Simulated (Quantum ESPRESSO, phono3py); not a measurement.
# SrCl2 (Fm-3m): thermal conductivity from displaced supercells, part 2 of 3

How well does the lattice of SrCl2 conduct heat, and how do the transport settings change the answer?

What experiment has found for this phase:
- thermal conductivity 2.3 W/m/K near room temperature (given in “Predicting the lattice thermal conductivity of solids by solving the Boltzmann transport equation: AFLOW - AAPL an automated, accurate and efficient framework”, 2017, arXiv:1611.05481)

Quantum ESPRESSO 7.5 and phono3py 4.10.0; DFT PBE, scalar-relativistic, plane waves, GBRV ultrasoft pseudopotentials (the session's first sound run).

So far. Step 7 (Harmonic constants from the forces): The time given is that of the 2 pw.x runs on displaced cells behind this step. Step 10 (Third-order constants from the forces): The time given is that of the 56 pw.x runs on displaced cells behind this step.

### Step 11. Relaxation-time solution, third order supercell 2×2×2, pair cutoff 3.67 Å

The base run: each mode relaxes on its own with natural isotopes, and rates are split into normal and umklapp parts.

This step: DFT PBE, scalar-relativistic, plane waves, GBRV ultrasoft pseudopotentials; phono3py on Quantum ESPRESSO's forces (phono3py 4.10.0).

System of this step: SrCl2. Symmetry: Fm-3m, No. 225, cubic system. Conventional cell: a = 7.039 Å, b = 7.039 Å, c = 7.039 Å, α = 90.00°, β = 90.00°, γ = 90.00°. Nearest to Sr lie 8 Cl at 3.05 Å. Nearest to Cl lie 4 Sr at 3.05 Å. Farther neighbours and most contacts between anions are not listed.

Input file phono3py.yaml:

```yaml
phono3py:
  version: "4.10.0"
  frequency_unit_conversion_factor: 15.633302
  symmetry_tolerance: 1.00000e-05

physical_unit:
  atomic_mass: "AMU"
  length: "angstrom"
  force: "eV/angstrom"

space_group:
  type: "Fm-3m"
  number: 225
  Hall_symbol: "-F 4 2 3"

primitive_matrix:
- [  1.000000000000000,  0.000000000000000,  0.000000000000000 ]
- [  0.000000000000000,  1.000000000000000,  0.000000000000000 ]
- [  0.000000000000000,  0.000000000000000,  1.000000000000000 ]

supercell_matrix:
- [   2,   0,   0 ]
- [   0,   2,   0 ]
- [   0,   0,   2 ]

# [primitive_cell block left out]
unit_cell:
  lattice:
  - [     0.000000000000000,     3.519622875000001,     3.519622875000001 ] # a
  - [     3.519622875000002,     0.000000000000000,     3.519622875000000 ] # b
  - [     3.519622875000002,     3.519622875000000,     0.000000000000000 ] # c
  points:
  - symbol: Sr # 1
    coordinates: [  0.000000000000000,  0.000000000000000,  0.000000000000000 ]
    mass: 87.620000
    reduced_to: 1
  - symbol: Cl # 2
    coordinates: [  0.250000000000000,  0.250000000000000,  0.250000000000000 ]
    mass: 35.453000
    reduced_to: 2
  - symbol: Cl # 3
    coordinates: [  0.750000000000000,  0.750000000000000,  0.750000000000000 ]
    mass: 35.453000
    reduced_to: 3

# [supercell block left out]
phonon_supercell_matrix:
- [   2,   0,   0 ]
- [   0,   2,   0 ]
- [   0,   0,   2 ]

# [phonon_primitive_cell block left out]
# [phonon_supercell block left out]
nac:
  born_effective_charge:
  - # 1 (Sr)
    - [  2.497200000000000,  0.000000000000000,  0.000000000000000 ]
    - [  0.000000000000000,  2.497200000000000,  0.000000000000000 ]
    - [  0.000000000000000,  0.000000000000000,  2.497200000000000 ]
  - # 2 (Cl)
    - [ -1.248600000000000,  0.000000000000000,  0.000000000000000 ]
    - [  0.000000000000000, -1.248600000000000,  0.000000000000000 ]
    - [  0.000000000000000,  0.000000000000000, -1.248600000000000 ]
  - # 3 (Cl)
    - [ -1.248600000000000,  0.000000000000000,  0.000000000000000 ]
    - [  0.000000000000000, -1.248600000000000,  0.000000000000000 ]
    - [  0.000000000000000,  0.000000000000000, -1.248600000000000 ]
  dielectric_constant:
    - [  2.879700000000000,  0.000000000000000,  0.000000000000000 ]
    - [  0.000000000000000,  2.879700000000000,  0.000000000000000 ]
    - [  0.000000000000000,  0.000000000000000,  2.879700000000000 ]
  unit_conversion_factor: 14.399652
```

The run is started by

```sh
phono3py phono3py.yaml --mesh 15 15 15 --br --isotope --nu --ts 100 150 200 300 400 500 600 800
```

Run time: 5.1 s. Hardware: 8 threads of Arm Neoverse V2, shared host.

Numbers from this step:

| Quantity | Value |
| --- | --- |
| κ at 300 K | 2.015 W/m/K |
| κ xx, yy, zz at 300 K | 2.015, 2.015, 2.015 W/m/K |
| normal share of three-phonon scattering at 300 K | 0.463 |

W/m/K. Kappa, by row:

```
T (K)      xx      yy      zz  yz  xz  xy
  100   6.062   6.062   6.062   0   0   0
  150   4.012   4.012   4.012   0   0   0
  200   3.013   3.013   3.013   0   0   0
  300   2.015   2.015   2.015   0   0   0
  400   1.514   1.514   1.514   0   0   0
  500   1.213   1.213   1.213   0   0   0
  600   1.012   1.012   1.012   0   0   0
  800  0.7594  0.7594  0.7594   0   0   0
```

Lattice thermal conductivity, xx against temperature:

```
temperature (K)  lattice thermal conductivity, xx (W/m/K)
            100                                      6.06
            150                                      4.01
            200                                      3.01
            300                                      2.02
            400                                      1.51
            500                                      1.21
            600                                      1.01
            800                                     0.759
```

Mean scattering rate at 300 K against frequency:

```
frequency (THz)  normal (1/ps)  umklapp (1/ps)
           0.14              -               -
           0.41         0.0431         0.00691
           0.68         0.0715          0.0195
           0.95           0.13          0.0525
           1.22          0.197           0.109
           1.49          0.248           0.169
           1.76          0.288           0.231
           2.03          0.304            0.37
           2.30          0.329           0.566
           2.57          0.391           0.637
           2.84          0.455           0.702
           3.11          0.505           0.654
           3.38          0.464           0.478
           3.65          0.461           0.386
           3.92          0.454           0.461
           4.19          0.501           0.543
           4.46          0.526           0.649
           4.74          0.509           0.714
           5.01          0.644            0.74
           5.28          0.713            1.18
           5.55          0.915            1.56
           5.82           1.16             1.8
           6.09           1.71             1.6
           6.36           2.42             1.1
```

The base value at 300 K is 2.02 W/(m K).

The lattice thermal conductivity, xx is 2.02 W/m/K at 300 K, going as T^-1.0 above 200 K.

### Step 12. Without isotopes, third order supercell 2×2×2, pair cutoff 3.67 Å

Leaving out the isotope term shows how much the natural mass disorder scatters.

phono3py.yaml is that of step 11.

The run is started by

```sh
phono3py phono3py.yaml --mesh 15 15 15 --br --ts 100 150 200 300 400 500 600 800
```

The job ended after 4 s (8 threads; 25 s of CPU time).

Numbers from this step:

```yaml
kappa_at_300_k: 2.031 W/m/K
kappa_xx_yy_zz_at_300_k: 2.031, 2.031, 2.031 W/m/K
```

W/m/K. Kappa, by row:

```
T (K)      xx      yy      zz  yz  xz  xy
  100   6.186   6.186   6.186   0   0   0
  150   4.071   4.071   4.071   0   0   0
  200   3.048   3.048   3.048   0   0   0
  300   2.031   2.031   2.031   0   0   0
  400   1.523   1.523   1.523   0   0   0
  500   1.219   1.219   1.219   0   0   0
  600   1.016   1.016   1.016   0   0   0
  800  0.7618  0.7618  0.7618   0   0   0
```

κ at 300 K goes from 2.02 in the base run to 2.03 W/(m K).

### Step 13. Another q-mesh, third order supercell 2×2×2, pair cutoff 3.67 Å

The q-mesh of the transport sums changes, with the same scattering terms.

phono3py.yaml is that of step 12.

The run is started by

```sh
phono3py phono3py.yaml --mesh 3 3 3 --br --isotope --ts 100 300 600
```

The job ended after 0.53 s (8 threads; 0.55 s of CPU time).

This step gave:

| Item | Value |
| --- | --- |
| κ at 300 K | 0.7925 W/m/K |
| κ xx, yy, zz at 300 K | 0.7925, 0.7925, 0.7925 W/m/K |

W/m/K. Kappa, by row:

```
T (K)      xx      yy      zz  yz  xz  xy
  100   2.266   2.266   2.266   0   0   0
  300  0.7925  0.7925  0.7925   0   0   0
  600  0.3992  0.3992  0.3992   0   0   0
```

This mesh is too coarse for the transport sums: κ at 300 K comes out at 0.792 against 2.02 W/(m K) in the base run.

### Step 14. Another q-mesh, third order supercell 2×2×2, pair cutoff 3.67 Å (run 2)

phono3py.yaml is that of step 13.

The run is started by

```sh
phono3py phono3py.yaml --mesh 5 5 5 --br --isotope --ts 100 300 600
```

Run time: 0.55 s. Hardware: 8 threads; 0.65 s of CPU time.

This mesh is too coarse for the transport sums: κ at 300 K comes out at 1.47 against 2.02 W/(m K) in the base run.

### Step 15. Another q-mesh, third order supercell 2×2×2, pair cutoff 3.67 Å (run 3)

phono3py.yaml is that of step 14.

The run is started by

```sh
phono3py phono3py.yaml --mesh 7 7 7 --br --isotope --ts 100 300 600
```

Elapsed: 0.62 s, on 8 threads.

κ at 300 K goes from 2.02 in the base run to 1.76 W/(m K).

### Step 16. Another q-mesh, third order supercell 2×2×2, pair cutoff 3.67 Å (run 4)

phono3py.yaml is that of step 15.

The run is started by

```sh
phono3py phono3py.yaml --mesh 11 11 11 --br --isotope --ts 100 300 600
```

Wall time 1.4 s (8 threads).

κ at 300 K goes from 2.02 in the base run to 1.90 W/(m K).

### Step 17. Another q-mesh, third order supercell 2×2×2, pair cutoff 3.67 Å (run 5)

phono3py.yaml is that of step 16.

The run is started by

```sh
phono3py phono3py.yaml --mesh 17 17 17 --br --isotope --ts 100 300 600
```

It took 9.5 s on 8 threads.

W/m/K. Kappa, by row:

```
T (K)     xx     yy     zz  yz  xz  xy
  100  5.998  5.998  5.998   0   0   0
  300  1.996  1.996  1.996   0   0   0
  600  1.002  1.002  1.002   0   0   0
```

κ at 300 K goes from 2.02 in the base run to 2.00 W/(m K).

### Step 18. Another q-mesh, third order supercell 2×2×2, pair cutoff 3.67 Å (run 6)

phono3py.yaml is that of step 17.

The run is started by

```sh
phono3py phono3py.yaml --mesh 23 23 23 --br --isotope --ts 100 300 600
```

The job ended after 49 s (8 threads).

κ at 300 K goes from 2.02 in the base run to 2.04 W/(m K).

### Step 19. Another q-mesh, third order supercell 2×2×2, pair cutoff 3.67 Å (run 7)

phono3py.yaml is that of step 18.

The run is started by

```sh
phono3py phono3py.yaml --mesh 29 29 29 --br --isotope --ts 100 300 600
```

Run time: 3.1 min. Hardware: 8 threads.

W/m/K. Kappa, by row:

```
T (K)     xx     yy     zz  yz  xz  xy
  100  6.257  6.257  6.257   0   0   0
  300  2.077  2.077  2.077   0   0   0
  600  1.043  1.043  1.043   0   0   0
```

κ at 300 K goes from 2.02 in the base run to 2.08 W/(m K).

### Step 20. Mesh convergence

This step: DFT PBE, scalar-relativistic, plane waves, GBRV ultrasoft pseudopotentials (phono3py 4.10.0).

Series, by row:

```
mesh points along each axis  kappa at 100 K (W/m/K)  kappa at 300 K (W/m/K)  kappa at 600 K (W/m/K)  seconds
                          3                   2.266                  0.7925                  0.3992     0.53
                          5                    4.34                   1.474                  0.7431     0.55
                          7                   5.226                   1.759                  0.8839     0.62
                         11                   5.679                   1.896                  0.9521     1.41
                         15                   6.062                   2.015                   1.012     5.05
                         17                   5.998                   1.996                   1.002     9.52
                         23                   6.139                   2.039                   1.024    49.25
                         29                   6.257                   2.077                   1.043    183.2
```

### Step 21. Boundary scattering, third order supercell 2×2×2, pair cutoff 3.67 Å

A boundary term v/L is added to each rate, a simple model of grains or a thin sample.

This step: DFT PBE, scalar-relativistic, plane waves, GBRV ultrasoft pseudopotentials; phono3py on Quantum ESPRESSO's forces (phono3py 4.10.0).

phono3py.yaml is that of step 19.

The run is started by

```sh
phono3py phono3py.yaml --mesh 15 15 15 --br --isotope --boundary-mfp 1 --ts 100 150 200 300 400 500 600 800
```

The job ended after 5.1 s (8 threads).

Numbers from this step:

```yaml
kappa_at_300_k: 1.974 W/m/K
kappa_xx_yy_zz_at_300_k: 1.974, 1.974, 1.974 W/m/K
```

W/m/K. Kappa, by row:

```
T (K)      xx      yy      zz  yz  xz  xy
  100   5.639   5.639   5.639   0   0   0
  150   3.843   3.843   3.843   0   0   0
  200   2.921   2.921   2.921   0   0   0
  300   1.974   1.974   1.974   0   0   0
  400   1.491   1.491   1.491   0   0   0
  500   1.198   1.198   1.198   0   0   0
  600   1.001   1.001   1.001   0   0   0
  800  0.7536  0.7536  0.7536   0   0   0
```

κ at 300 K goes from 2.02 in the base run to 1.97 W/(m K).

### Step 22. Boundary scattering, third order supercell 2×2×2, pair cutoff 3.67 Å (run 2)

phono3py.yaml is that of step 21.

The run is started by

```sh
phono3py phono3py.yaml --mesh 15 15 15 --br --isotope --boundary-mfp 100 --ts 100 150 200 300 400 500 600 800
```

Elapsed: 5.1 s, on 8 threads.

This step gave:

```yaml
kappa_at_300_k: 2.014 W/m/K
kappa_xx_yy_zz_at_300_k: 2.014, 2.014, 2.014 W/m/K
```

κ at 300 K goes from 2.02 in the base run to 2.01 W/(m K).

### Step 23. Direct solution of the linearised equation, third order supercell 2×2×2, pair cutoff 3.67 Å

Solving the linearised equation directly keeps the heat that normal processes pass on between modes; it is dearer, so the mesh may be smaller.

phono3py.yaml is that of step 22.

The run is started by

```sh
phono3py phono3py.yaml --mesh 15 15 15 --lbte --isotope --ts 100 300 600
```

The job ended after 2.9 min (8 threads).

Numbers from this step:

- κ at 300 K: 2.05 W/m/K
- κ xx, yy, zz at 300 K: 2.05, 2.05, 2.05 W/m/K

W/m/K. Kappa, by row:

```
T (K)     xx     yy     zz  yz  xz  xy  RTA mean
  100  6.169  6.169  6.169   0   0   0     6.062
  300   2.05   2.05   2.05   0   0   0     2.015
  600  1.029  1.029  1.029   0   0   0     1.012
```

κ at 300 K goes from 2.02 in the base run to 2.05 W/(m K).

### Step 24. Adding coherences, third order supercell 2×2×2, pair cutoff 3.67 Å

Close branches can carry heat by tunnelling between them, which the particle picture leaves out.

phono3py.yaml is that of step 23.

The run is started by

```sh
phono3py phono3py.yaml --mesh 15 15 15 --br --isotope --tt smm19 --ts 100 150 200 300 400 500 600 800
```

Run time: 5 s. Hardware: 8 threads; 33 s of CPU time.

Numbers from this step:

| Property | Result |
| --- | --- |
| κ at 300 K | 2.213 W/m/K |
| κ xx, yy, zz at 300 K | 2.213, 2.213, 2.213 W/m/K |

W/m/K. Kappa, by row:

```
T (K)      xx      yy      zz  yz  xz  xy  intra mean  inter mean
  100   6.226   6.226   6.226   0   0   0       6.062      0.1633
  150   4.188   4.188   4.188   0   0   0       4.012       0.176
  200   3.199   3.199   3.199   0   0   0       3.013       0.186
  300   2.213   2.213   2.213   0   0   0       2.015      0.1981
  400   1.719   1.719   1.719   0   0   0       1.514      0.2044
  500    1.42    1.42    1.42   0   0   0       1.213      0.2076
  600   1.221   1.221   1.221   0   0   0       1.012      0.2091
  800  0.9686  0.9686  0.9686   0   0   0      0.7594      0.2091
```

κ at 300 K goes from 2.02 in the base run to 2.21 W/(m K).

### Step 25. Gaussian smearing, third order supercell 2×2×2, pair cutoff 3.67 Å

A Gaussian replaces the tetrahedron method for energy conservation; its width must match the mesh.

phono3py.yaml is that of step 24.

The run is started by

```sh
phono3py phono3py.yaml --mesh 15 15 15 --br --isotope --sigma 0.01 --ts 100 300 600
```

Run time: 3.4 s. Hardware: 8 threads.

This step gave:

- κ at 300 K: 2.05 W/m/K
- κ xx, yy, zz at 300 K: 2.05, 2.05, 2.05 W/m/K

W/m/K. Kappa, by row:

```
T (K)     xx     yy     zz  yz  xz  xy
  100  6.162  6.162  6.162   0   0   0
  300   2.05   2.05   2.05   0   0   0
  600   1.03   1.03   1.03   0   0   0
```

With a width of 0.01 THz κ at 300 K is 2.05 W/(m K), +1.7 % from the tetrahedron value.

### Step 26. Gaussian smearing, third order supercell 2×2×2, pair cutoff 3.67 Å (run 2)

phono3py.yaml is that of step 25.

The run is started by

```sh
phono3py phono3py.yaml --mesh 15 15 15 --br --isotope --sigma 0.4 --ts 100 300 600
```

It took 3.2 s on 8 threads; 20 s of CPU time.

Numbers from this step:

- κ at 300 K: 1.914 W/m/K
- κ xx, yy, zz at 300 K: 1.914, 1.914, 1.914 W/m/K

W/m/K. Kappa, by row:

```
T (K)     xx     yy     zz  yz  xz  xy
  100   5.79   5.79   5.79   0   0   0
  300  1.914  1.914  1.914   0   0   0
  600   0.96   0.96   0.96   0   0   0
```

With a width of 0.4 THz κ at 300 K is 1.91 W/(m K), -5.0 % from the tetrahedron value; a width this large blurs energy conservation.

For the κ at 300 K, step 25 gave 2.05 W/m/K; this run, with sigma 0.4 THz, gives 1.91 W/m/K (-7 %).

### Step 27. Two-phonon phase space, third order supercell 2×2×2, pair cutoff 3.67 Å

The two-phonon density of states counts the channels open to a mode, without matrix elements.

phono3py.yaml is that of step 26.

The run is started by

```sh
phono3py phono3py.yaml --mesh 17 17 17 --jdos --gp 0 --num-freq-points 80
```

Run time: 0.52 s. Hardware: 8 threads; 0.9 s of CPU time.

The joint density of states at Gamma has structure finer than the step of the table below, so its rows give means over 0.5 THz, whole bins alone (the curve runs from 0 to 13.1 THz). Peaks (THz: height): absorption class 0.17: 28.4, 0.99: 28.3, 3.14: 14.8; decay class 7.76: 16.5, 8.75: 20.6.

Table of joint density of states at Gamma by frequency; means over each step:

```
frequency (THz)  absorption class (1/THz)  decay class (1/THz)
            0.5                      24.0               0.0115
            1.0                      26.3               0.0600
            1.5                      22.0                0.147
            2.0                      18.7                0.282
            2.5                      15.0                0.483
            3.0                      12.2                0.784
            3.5                      8.66                 1.30
            4.0                      3.52                 2.50
            4.5                      1.37                 5.06
            5.0                     0.543                 8.73
            5.5                     0.250                 11.0
            6.0                    0.0673                 12.1
            6.5                    7.5e-4                 13.2
            7.0                         0                 14.3
            7.5                         0                 16.2
            8.0                         0                 14.9
            8.5                         0                 14.3
            9.0                         0                 16.1
            9.5                         0                 8.72
           10.0                         0                 8.09
           10.5                         0                 5.47
           11.0                         0                 4.43
           11.5                         0                 2.71
           12.0                         0                0.496
           12.5                         0                0.199
```

### Step 28. Without the dipole term, third order supercell 2×2×2, pair cutoff 3.67 Å

Dropping the dipole term tests how much its part of the interpolation matters for κ.

phono3py.yaml is that of step 27.

The run is started by

```sh
phono3py phono3py.yaml --mesh 15 15 15 --br --isotope --nonac --ts 100 300 600
```

It took 4.9 s on 8 threads; 32 s of CPU time.

Numbers from this step:

```yaml
kappa_at_300_k: 1.626 W/m/K
kappa_xx_yy_zz_at_300_k: 1.626, 1.626, 1.626 W/m/K
```

[end of part 2 of 3]

[Logs are printed without paths, hosts, clocks, repeated set-up lines and the standing remarks that a program may print on its own settings, such as how far it seeks lower states.]

[Hosts, paths, dates, database ids (printed as entryN), source tags and the programs' standing remarks are cut or masked in the printed files.]

[A step with changed settings may run another functional than the one named; its input shows which.]

[Of the runs on displaced cells, only some may be shown.]
